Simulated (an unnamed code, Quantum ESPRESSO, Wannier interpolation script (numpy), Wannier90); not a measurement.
## GaIr: spin Hall conductivity from Wannier functions

How well does GaIr turn a charge current into a spin current?

Method: PBE, plane waves, spinors with spin–orbit coupling; Wannier interpolation on the unnamed code's states.

### Step 1. The structure

Symmetry: Pm-3m, No. 221, cubic system. The conventional cell has a = 3.004 Å, b = 3.004 Å, c = 3.004 Å, α = 90.00°, β = 90.00°, γ = 90.00°. Nearest to Ga lie 8 Ir at 2.60 Å. Nearest to Ir lie 8 Ga at 2.60 Å. Farther neighbours are not listed.

The cell is taken from the Crystallography Open Database. 

### Step 2. The state with spin–orbit coupling

A spin Hall current needs spin–orbit coupling here, so the states are spinors from the start. The run fixes the density and the energy scale for the windows of the Wannier step. A path through the zone is solved too, as a test for the model.

The input, input.yaml:

```yaml
crystal:
  lattice:
    - [3.004, 0.0, 0.0]
    - [0.0, 3.004, 0.0]
    - [0.0, 0.0, 3.004]
  atoms:
    - { symbol: Ga, position: [0.0, 0.0, 0.0] }
    - { symbol: Ir, position: [0.5, 0.5, 0.5] }
kpoints:
  mp_grid: { grid: [7, 7, 7] }
  band_path:
    path:
      - [0.0, 0.0, 0.0]
      - [0.0, 0.5, 0.0]
      - [0.5, 0.5, 0.0]
      - [0.0, 0.0, 0.0]
      - [0.5, 0.5, 0.5]
      - [0.0, 0.5, 0.0]
    npoints: 15
scf:
  occupations: { method: fermi_dirac, width: 0.05 }
  n_extra_bands: 16
  max_iter: 120
hamiltonian:
  xc: pbe
  pseudopotentials: { kind: nc_fr }
magnetization:
  noncollinear: true
  spin_orbit: true
basis:
  ecutwfc: 870.0
output:
  write_bands: true
  eigenvalues: true
checkpoint:
  write: ck
```

On the command line:

```console
$ dft run input.yaml --threads 2 --pin off --max-ram 6144MiB --backend cpu --events-out ev --progress --plain --runs-dir out
```

Numbers of over 12 decimals in the logs are rounded to 6 here.

Output:

```text
Warning: basis.ecutwfc = 870 eV is below the records' recommended 1088.45545 eV, and the density's cutoff is lower with it unless basis.ecutrho_ratio is high enough to keep the records' density cutoff: compare with a run at a higher cutoff
scf.n_extra_bands = 16 over 30 filled bands (N_el = 30.0): the run solves 46 bands
Engine: dft, aarch64-unknown-linux-gnu
Pseudopotentials: kind: nc_fr
Pseudopotential: Ga, nc_fr, valence charge 13, recommended cutoff 1088.45545 eV (normal), Ga.nc_fr.paw (PseudoDojo's, or run here from an input of PseudoDojo's: the run reads no file of this project's for it)
Pseudopotential: Ir, nc_fr, valence charge 17, recommended cutoff 925.187132 eV (normal), Ir.nc_fr.paw (PseudoDojo's, or run here from an input of PseudoDojo's: the run reads no file of this project's for it)
Functional definition: PBE
  parameter kappa = 0.804
  parameter beta = 0.066725
  exchange = pbe_x(kappa = kappa, mu = beta*pi^2/3)
  correlation = pbe_c(beta = beta)
non-collinear run that drives no moment, with spin-orbit: no starting moment large enough to seed its density (crystal.atoms[].spin), no starting occupations that ask for one, no magnetisation constraint and no magnetic field, so the semilocal B_xc is pinned to zero
Crystal: 2 atoms, lattice volume = 27.108 Å³
Basis set: ecut = 870 eV, 1575 PW (Γ)
Bands: 46, of which v1, the nominal top of the filled ones, is band 30 counted from 1 (29 counted from 0)
Symmetry: 48 space group operations + 48 with time reversal
Magnetic group: BNS 221.93 (UNI 1595), of the structure as read, at distance tolerance 3.0e-5 Å
k-points: 20 of 343
Projection manifold: j_resolved (fully-relativistic pseudo-atomic orbitals)
Non-local potential: Ga, projectors of the file, l = 0: 2, l = 1: 4, l = 2: 4
Non-local potential: Ir, projectors of the file, l = 0: 2, l = 1: 4, l = 2: 4, l = 3: 4
Initial density: superposition of atomic densities (chi_scale 0.1, normalization cell, long waves kept (reshape's long-wave potential 0.00 eV rms))
Initial wavefunctions: pseudopotential atomic-orbital guess
Functional: x = pbe(κ = 0.804, μ = 0.219515), c = pbe(β = 0.066725)
SCF iter   1: F=—  HF=-5220.151679 eV  |F-HF|=—  |Δ(HF+E_count)|=         —  Δρ=4.54e-2  dr2=3.14e-1  dr2_m=0.00e0 (ungated)  ethr=3.10e-3  |M|=0.00e0 ∫|m|=0.00e0 μB  |m|>n=0.0e0 m-floor=0.0e0 τ_xc=0.0e0  β_m=0.30  ⟨swp⟩=9.4  Hψ=3058  notcnv=0  defer=16
preconditioner: auto → none  [insulator: Δε(μ)=0.299 eV  Ē_g=19.158 eV  σ=0.050 eV  W_gap=0.90  n_scr=6 (ndim 8)  ℏωp=33.5 eV  f_vac=0.000  D(μ)=0.18/eV (n_scr^D=0)  ε∞_Penn≈4.0]
SCF iter   2: F=—  HF=-5220.087046 eV  |F-HF|=—  |Δ(HF+E_count)|=   6.46e-2  Δρ=2.58e-2  dr2=6.70e-2  dr2_m=0.00e0 (ungated)  ethr=1.05e-3  |M|=0.00e0 ∫|m|=0.00e0 μB  |m|>n=0.0e0 m-floor=0.0e0 τ_xc=0.0e0  β_m=0.38  ⟨swp⟩=2.6  Hψ=737  notcnv=0  defer=170
SCF iter   3: F=—  HF=-5220.077154 eV  |F-HF|=—  |Δ(HF+E_count)|=   9.89e-3  Δρ=1.35e-2  dr2=1.42e-2  dr2_m=0.00e0 (ungated)  ethr=2.23e-4  |M|=0.00e0 ∫|m|=0.00e0 μB  |m|>n=0.0e0 m-floor=0.0e0 τ_xc=0.0e0  β_m=0.45  ⟨swp⟩=3.9  Hψ=723  notcnv=0  defer=174
SCF iter   4: F=—  HF=-5220.076444 eV  |F-HF|=—  |Δ(HF+E_count)|=   7.10e-4  Δρ=3.00e-3  dr2=5.34e-4  dr2_m=0.00e0 (ungated)  ethr=4.73e-5  |M|=0.00e0 ∫|m|=0.00e0 μB  |m|>n=0.0e0 m-floor=0.0e0 τ_xc=0.0e0  β_m=0.55  ⟨swp⟩=2.6  Hψ=620  notcnv=0  defer=174
SCF iter   5: F=—  HF=-5220.076502 eV  |F-HF|=—  |Δ(HF+E_count)|=   5.79e-5  Δρ=4.00e-4  dr2=2.63e-5  dr2_m=0.00e0 (ungated)  ethr=1.78e-6  |M|=0.00e0 ∫|m|=0.00e0 μB  |m|>n=0.0e0 m-floor=0.0e0 τ_xc=0.0e0  β_m=0.65  ⟨swp⟩=2.6  Hψ=681  notcnv=0  defer=174
SCF iter   6: F=—  HF=-5220.076509 eV  |F-HF|=—  |Δ(HF+E_count)|=   7.15e-6  Δρ=1.25e-4  dr2=3.35e-6  dr2_m=0.00e0 (ungated)  ethr=8.76e-8  |M|=0.00e0 ∫|m|=0.00e0 μB  |m|>n=0.0e0 m-floor=0.0e0 τ_xc=0.0e0  β_m=0.81  ⟨swp⟩=2.6  Hψ=568  notcnv=0  defer=174
SCF iter   7: F=-5220.076509 eV  HF=-5220.076509 eV  |F-HF|=6.48e-10  |Δ(HF+E_count)|=   8.15e-7  Δρ=9.39e-6  dr2=5.90e-9  dr2_m=0.00e0 (ungated)  ethr=3.33e-10  |M|=0.00e0 ∫|m|=0.00e0 μB  |m|>n=0.0e0 m-floor=0.0e0 τ_xc=0.0e0  ⟨swp⟩=8.7  Hψ=2373  notcnv=0
SCF 1 converged in 7 iterations: F = -5220.076509 eV  dr2 = 5.90e-9
NSCF: frozen V_eff on 76 k-points
SCF converged after 7 iterations
Magnetization: |M| = 0.0000 μB,  M = (+0.0000, +0.0000, +0.0000) μB
Absolute magnetization: 0.0000 μB (∫|m|)
  site 0: m = (+0.0000, +0.0000, +0.0000) μB, |m| = 0.0000 μB  (R = 1.07 Å)
  site 1: m = (+0.0000, +0.0000, +0.0000) μB, |m| = 0.0000 μB  (R = 1.07 Å)
Free energy (F): -5220.076509 eV
Harris-Foulkes:  -5220.076509 eV  (|F-HF|=6.48e-10)
Internal energy: -5220.071750 eV  (E = F + TS)
E sigma→0 (E₀):  -5220.074129 eV
Entropy (-TS):   -0.004758 eV (-2.379 meV/atom)
Fermi energy:    21.980547 eV
--- Per-component energies (eV) ---
  E_band       = -38.770008
  E_kinetic    = 2595.430125
  E_local      = -2637.908955  (includes V_loc(G=0)·N_el)
  E_nonlocal   = -887.519025
  E_hartree    = 843.720273
  E_xc         = -1169.726251
  E_vxc        = -796.211081  (∫ρ·V_xc dr)
  E_ewald      = -3964.067916
  E_smearing   = -0.004758  (= −TS)
  E_closure    = -0.000000  (closes the sum)
  Σ components = -5220.076509   (vs F -5220.076509, Δ=0.00e0)
--- Band table (eV; the first three rows and the last of 20) ---
  k-point 0: bands = [... 26 lower, 20.3110, 20.3110, 21.0622, 21.0622, 25.0314, 25.0314, 26.1539, 26.1539, ... 12 higher]
  k-point 1: bands = [... 26 lower, 20.0138, 20.0138, 20.7650, 20.7650, 24.0245, 24.0245, 26.4364, 26.4364, ... 12 higher]
  k-point 2: bands = [... 26 lower, 19.1695, 19.1695, 20.6583, 20.6583, 22.3273, 22.3273, 28.5804, 28.5804, ... 12 higher]
  k-point 19: bands = [... 26 lower, 21.2724, 21.2724, 21.3993, 21.3993, 23.1609, 23.1609, 25.4381, 25.4381, ... 12 higher]
```

The job ended after 17 s (2 threads of Arm Neoverse V2, shared host; peak memory 0.47 GiB; 34 s of CPU time).

The column dr2 measures how far the density is from self-consistency, as an energy; F and HF (Harris–Foulkes) agree once it is small.

This step gave:

| Item | Value |
| --- | --- |
| Fermi energy | 21.98 eV |

The run, held to time reversal, converged; its Fermi energy lies at 21.98 eV on this program's zero.

The cutoff lies under the one recommended for these potentials, to save time; total energies need not be converged at it.

### Step 3. The Wannier set

Hall sums need up to millions of k-points, far too many to solve directly. Wannier functions carry the Hamiltonian from a coarse mesh to any point. States in the frozen window are kept exactly on the mesh, and the wide outer window gives the s and p orbitals states to project on.

Trial orbitals: Ga 4s, Ga 4p, Ir 6s, Ir 6p and Ir 5d (26 spinor functions). The windows are counted from the Fermi energy of the run before: outer to 43.8 eV above it, frozen to 3.0 eV.

input.yaml, the sections that differ from step 2:

```yaml
kpoints:
  mp_grid: { grid: [7, 7, 7] }
checkpoint:
  read: ck
  post_process_only: true
output:
  wannier:
    kmesh: [5, 5, 5]
    projections:
      - { species: Ga, l: s, shell: 4 }
      - { species: Ga, l: p, shell: 4 }
      - { species: Ir, l: s, shell: 6 }
      - { species: Ir, l: p, shell: 6 }
      - { species: Ir, l: d, shell: 5 }
    seedname: w
    disentanglement: { window: [8.82, 65.74], frozen_window: [8.82, 24.98] }
# crystal, scf, hamiltonian, magnetization, basis: as in step 2
```

Output:

```text
[...]
Ir: the file doesn't list 6p, so it is added from the neutral free atom
[...]
Crystal: 2 atoms, lattice volume = 27.108 Å³
Basis set: ecut = 870 eV, 1575 PW (Γ)
Bands: 46, of which v1, the nominal top of the filled ones, is band 30 counted from 1 (29 counted from 0)
Symmetry: 48 space group operations + 48 with time reversal
[...]
k-points: 20 of 343
Projection manifold: j_resolved (fully-relativistic pseudo-atomic orbitals)
[...]
Stability of the state it starts from, as read at its close in the noncollinear treatment: not read negative (Ritz values of 1 − χ₀K, real part plus size of imaginary part, from 1.0 to 1.2, by its mixing steps under the symmetry group of the SCF that read it)
[...]
NSCF: frozen V_eff on 20 k-points
SCF 1: post-processed at a frozen density
[...]
WARN: eigensolver did not converge (k=0): 2 band(s) unlocked after 20 sweeps at ethr=1.25e-12 eV (storage-precision floor; scheduled 1.00e-12 eV) (lowest unlocked band 42, counted from 0; max residual 1.10e-4 eV among the unlocked bands, 1.10e-4 eV over every band; other slots of this pass that fall short are told together in one closing line; warning suppressed until the next SCF loop or pass starts)
WARN: eigensolver did not converge in 2 slots of this pass, the one above among them; of largest residual over every band (k=11): 2 band(s) unlocked (lowest unlocked band 44, counted from 0; max residual 7.33e-3 eV among the unlocked bands, 7.33e-3 eV over every band); of lowest unlocked band (k=0): band 42
the Wannier pass solved 12 of the 125 points of its mesh, and has the states at the others by symmetry: states obtained by the crystal's operations at points that were solved too leave a residual of 5.39e-13 eV (read by the count's bands and the next), within 5.56e-6 eV
[...]
post-processed at a frozen density (a non-self-consistent diagonalisation pass)
Frozen density: held to its close (this run's Kohn–Sham map moves it by 1.003 times the closing residual that it is held to, a close tighter than 2.5e-8 e/Å³ being held as that figure; up to 4 times is held)
Magnetization: |M| = 0.0000 μB,  M = (+0.0000, +0.0000, +0.0000) μB
Absolute magnetization: 0.0000 μB (∫|m|)
  site 0: m = (+0.0000, +0.0000, +0.0000) μB, |m| = 0.0000 μB  (R = 1.07 Å)
  site 1: m = (+0.0000, +0.0000, +0.0000) μB, |m| = 0.0000 μB  (R = 1.07 Å)
Free energy (F): -5220.076509 eV
[...]
Internal energy: -5220.071750 eV  (E = F + TS)
E sigma→0 (E₀):  -5220.074129 eV
Entropy (-TS):   -0.004758 eV (-2.379 meV/atom)
Fermi energy:    21.980547 eV
[...]
--- Band table (eV; the first three rows and the last of 20) ---
  k-point 0: bands = [... 26 lower, 20.3110, 20.3110, 21.0622, 21.0622, 25.0314, 25.0314, 26.1539, 26.1539, ... 12 higher]
  k-point 1: bands = [... 26 lower, 20.0138, 20.0138, 20.7650, 20.7650, 24.0245, 24.0245, 26.4364, 26.4364, ... 12 higher]
  k-point 2: bands = [... 26 lower, 19.1695, 19.1695, 20.6583, 20.6583, 22.3273, 22.3273, 28.5804, 28.5804, ... 12 higher]
  k-point 19: bands = [... 26 lower, 21.2724, 21.2724, 21.3993, 21.3993, 23.1609, 23.1609, 25.4381, 25.4381, ... 12 higher]
```

Elapsed: 33 s, on 2 threads; peak memory 0.98 GiB.

The run warns that some states missed the solver's threshold; the test on the path below shows whether that reached the model.

The run wrote the overlaps, projections and energies for the next step.

### Step 4. Interpolation on dense meshes

The spin Berry curvature peaks sharply where spin–orbit coupling splits states near the Fermi energy, so the sum is repeated on finer meshes, and a temperature smooths the occupation step.

A script picks the subspace from the projections, lowers the spread by a short descent, and takes spin and orbital operators from the orthonormalised projections. Pairs of states closer than 0.02 eV are damped in the spin and orbital sums (the key broadening serves the optics alone). Meshes are rounded to multiples of the Wannier mesh, and the results are averaged over the point group, which imposes its zeros and equalities. The tops of the windows are set anew from the energies on the Wannier mesh. 

The input, berry.in:

```
seed = w
model = projections
fermi_energy = 21.98055
temperature = 100
threads = 2
electrons = 12
meshes = 35 35 35  70 70 70  105 105 105
reduce_mesh = true
outer_window = 8.82 65.23
frozen_window = 8.82 24.98
subspace_iterations = 15
spread_steps = 150
start = atomic
broadening = 0.1
bands_file = bands.tsv
path = 0 0 0  0 0.5 0  0.5 0.5 0  0 0 0  0.5 0.5 0.5  0 0.5 0
check_window = 1.5
```

On the command line:

```console
$ python berry.py berry.in
```

Output:

```text
Wannier interpolation of Berry-phase quantities

 bands 82, functions 26, k-points 125 (5 5 5), neighbours 6
 states in the outer window: 56 to 62; frozen: 12 to 16
 subspace: Omega_I = 21.1059 A^2 after 15 iterations; least singular value of the projections 9.66e-02; spread descent 50 steps; share on the trial orbitals 0.9868
 total spread 34.7983 A^2
   n      centre (A)                     spread (A^2)
   1    0.0000    0.0000    0.0000     1.2404
   2    0.0000    0.0000    0.0000     1.2404
   3    0.0000    0.0000    0.0000     1.3335
   4    0.0000    0.0000    0.0000     1.3335
   5    0.0000    0.0000    0.0000     1.3334
   6    0.0000    0.0000    0.0000     1.3334
[...]
sums are averaged over 96 operations of the point group (48 with time reversal)
 Fermi level of the model for 12 electrons at 100 K: 22.1016 eV (+121 meV from the typed one)

 bands on the path within 1.5 eV of the Fermi level: miss against the run's own, r.m.s. 25.6 meV, largest 120 meV (392 levels)
 model ready after 12 s

 anomalous Hall conductivity at the Fermi level (S/cm)
   mesh            T = 0: yz          zx          xy    |  T: yz          zx          xy       seconds   points summed
   35   35   35          0.0         0.0         0.0  |         0.0         0.0         0.0      23.9     42875
   70   70   70          0.0         0.0         0.0  |         0.0         0.0         0.0       8.3     15000
  105  105  105          0.0         0.0         0.0  |         0.0         0.0         0.0      19.3     35750
 mesh 35 35 35: spin Hall z:xy x:yz y:zx     701.7     701.7     701.7; orbital    1297.1    1297.1    1297.1; Nernst   0.000   0.000   0.000
 mesh 70 70 70: spin Hall z:xy x:yz y:zx     654.2     654.2     654.2; orbital    1269.5    1269.5    1269.5; Nernst   0.000   0.000   0.000
 mesh 105 105 105: spin Hall z:xy x:yz y:zx     652.3     652.3     652.3; orbital    1277.2    1277.2    1277.2; Nernst   0.000   0.000   0.000
 largest part removed by the averaging on the shifted mesh 35 35 35 (noise of model and mesh): ahc 0, shc 52, ohc 76

 at the Fermi level, T = 100 K: states below 12.000, density of states 0.488 /eV a cell
[...]
plasma energies xx yy zz (eV):    4.631    4.631    4.631
[...]
spin Hall conductivity ((hbar/e) S/cm); rows current, columns field
   x         0.0        0.0        0.0
             0.0        0.0      652.3
             0.0     -652.3        0.0
   y         0.0        0.0     -652.3
             0.0        0.0        0.0
           652.3        0.0        0.0
   z         0.0      652.3        0.0
          -652.3        0.0        0.0
             0.0        0.0        0.0
 orbital (atom-centred) Hall conductivity ((hbar/e) S/cm); rows current, columns field
   x         0.0        0.0        0.0
             0.0        0.0     1277.2
             0.0    -1277.2        0.0
   y         0.0        0.0    -1277.2
             0.0        0.0        0.0
          1277.2        0.0        0.0
   z         0.0     1277.2        0.0
         -1277.2        0.0        0.0
             0.0        0.0        0.0
[...]
done after 63 s
```

It took 63 s on 2 threads; peak memory 0.43 GiB; 2 min of CPU time.

Counting electrons on the dense mesh moves the Fermi energy by +121 meV from the typed one; the mesh and smearing of the self-consistent run and the miss of the model all enter. All sums of the script use the moved value.

The model follows the run's bands within 1.5 eV of the Fermi energy to 26 meV r.m.s. and 120 meV at worst, inside the 50 and 400 meV that were set as limits.

Wannier model against the run's bands. The electronic bands at the labelled points (eV, zero at the Fermi level of the self-consistent run; # counts the bands kept):

```tsv
point	#5	#6	#7	#8	#9	#10	#11	#12
Γ	-1.67	-1.67	-1.67	-1.67	-0.92	-0.92	3.65	3.65
0.53 of the way	-3.16	-3.16	-2.70	-2.70	-1.32	-1.32	0.43	0.43
X	-3.96	-3.96	-3.46	-3.46	-1.32	-1.32	0.38	0.38
0.53 of the way	-3.59	-3.59	-3.07	-3.07	-2.05	-2.05	0.30	0.30
M	-3.07	-3.07	-2.84	-2.84	-2.51	-2.51	-0.13	-0.13
0.53 of the way	-3.79	-3.79	-2.63	-2.63	-1.95	-1.95	1.82	1.82
Γ	-1.67	-1.67	-1.67	-1.67	-0.92	-0.92	3.65	3.65
0.53 of the way	-3.78	-3.78	-2.88	-2.88	-2.72	-2.72	3.02	3.02
R	-1.60	-1.60	-0.07	-0.07	-0.07	-0.07	2.33	2.33
0.47 of the way	-3.38	-3.38	-2.49	-2.49	-0.52	-0.52	0.62	0.62
X	-3.96	-3.96	-3.46	-3.46	-1.32	-1.32	0.38	0.38
```

The same for DFT:

```tsv
point	#5	#6	#7	#8	#9	#10	#11	#12
Γ	-1.67	-1.67	-1.67	-1.67	-0.92	-0.92	3.05	3.05
X	-3.96	-3.96	-3.45	-3.45	-1.32	-1.32	0.36	0.36
M	-3.19	-3.19	-2.83	-2.83	-2.51	-2.51	-0.14	-0.14
Γ	-1.67	-1.67	-1.67	-1.67	-0.92	-0.92	3.05	3.05
R	-1.64	-1.64	-0.06	-0.06	-0.06	-0.06	2.14	2.14
X	-3.96	-3.96	-3.45	-3.45	-1.32	-1.32	0.36	0.36
```

On the meshes from coarse to fine the spin Hall component z:xy at 100 K reads 702, 654 and 652 (hbar/e) S/cm. The last step changes it by under 1 %, so at the Fermi energy the sum has settled for this model.

T = 100 K, mesh [105, 105, 105]. Table of spin Hall conductivity, z:xy = x:yz = y:zx by shift of the Fermi energy, zero at the neutral filling:

```tsv
shift of the Fermi energy (eV)	spin Hall conductivity, z:xy = x:yz = y:zx ((hbar/e) S/cm)
-1.50	223
-1.35	181
-1.20	167
-1.05	199
-0.95	215
-0.80	282
-0.65	322
-0.50	368
-0.35	476
-0.20	527
-0.05	645
0.00	652
0.05	637
0.20	552
0.35	561
0.50	642
0.65	521
0.80	405
0.95	452
1.05	490
1.20	531
1.35	541
1.50	518
```

### Step 5. A variant

This run tests a mistake that is easy to make.

Changes to berry.in since step 4:

```diff
@@ -6,6 +6,5 @@
 electrons = 12
-meshes = 35 35 35  70 70 70  105 105 105
+meshes = 35 35 35  70 70 70
 reduce_mesh = true
 outer_window = 8.82 65.23
-frozen_window = 8.82 24.98
 subspace_iterations = 15
@@ -14,2 +13,3 @@
 broadening = 0.1
+frozen_window = 8.82 46.15
 bands_file = bands.tsv
```

On the command line:

```console
$ python berry.py berry.in
```

Output:

```text
Wannier interpolation of Berry-phase quantities

 bands 82, functions 26, k-points 125 (5 5 5), neighbours 6
 states in the outer window: 56 to 62; frozen: 30 to 38
 Error: more frozen states than functions at some k-point
```

The job ended after 1.7 s (2 threads; peak memory 0.43 GiB).

The run ended with an error.

The program's message: “Error: more frozen states than functions at some k-point”

The change that led to it: frozen_window = "8.82 46.15".

Every frozen state needs a function of its own, and at some k-point this window holds more states than there are functions. The top of the frozen window has to come down.

[end of part 1 of 2]

[Logs and program files are shortened in this print: banners, set-up blocks, solver, clock and traceback lines can be left out without a mark of their own.]

[Logs are printed without paths, hosts, clocks, repeated set-up lines and the standing remarks that a program may print on its own settings, such as how far it seeks lower states.]

[Hosts, paths, dates, database ids (printed as entryN), source tags and the programs' standing remarks are cut or masked in the printed files.]

[Where a cell is said to come from a database of computed structures, the database is the Materials Project.]

[Lattice constants of own cells that a recipe calls measured were typed without a cited source.]

[This study's Quantum ESPRESSO runs used version 7.5.]
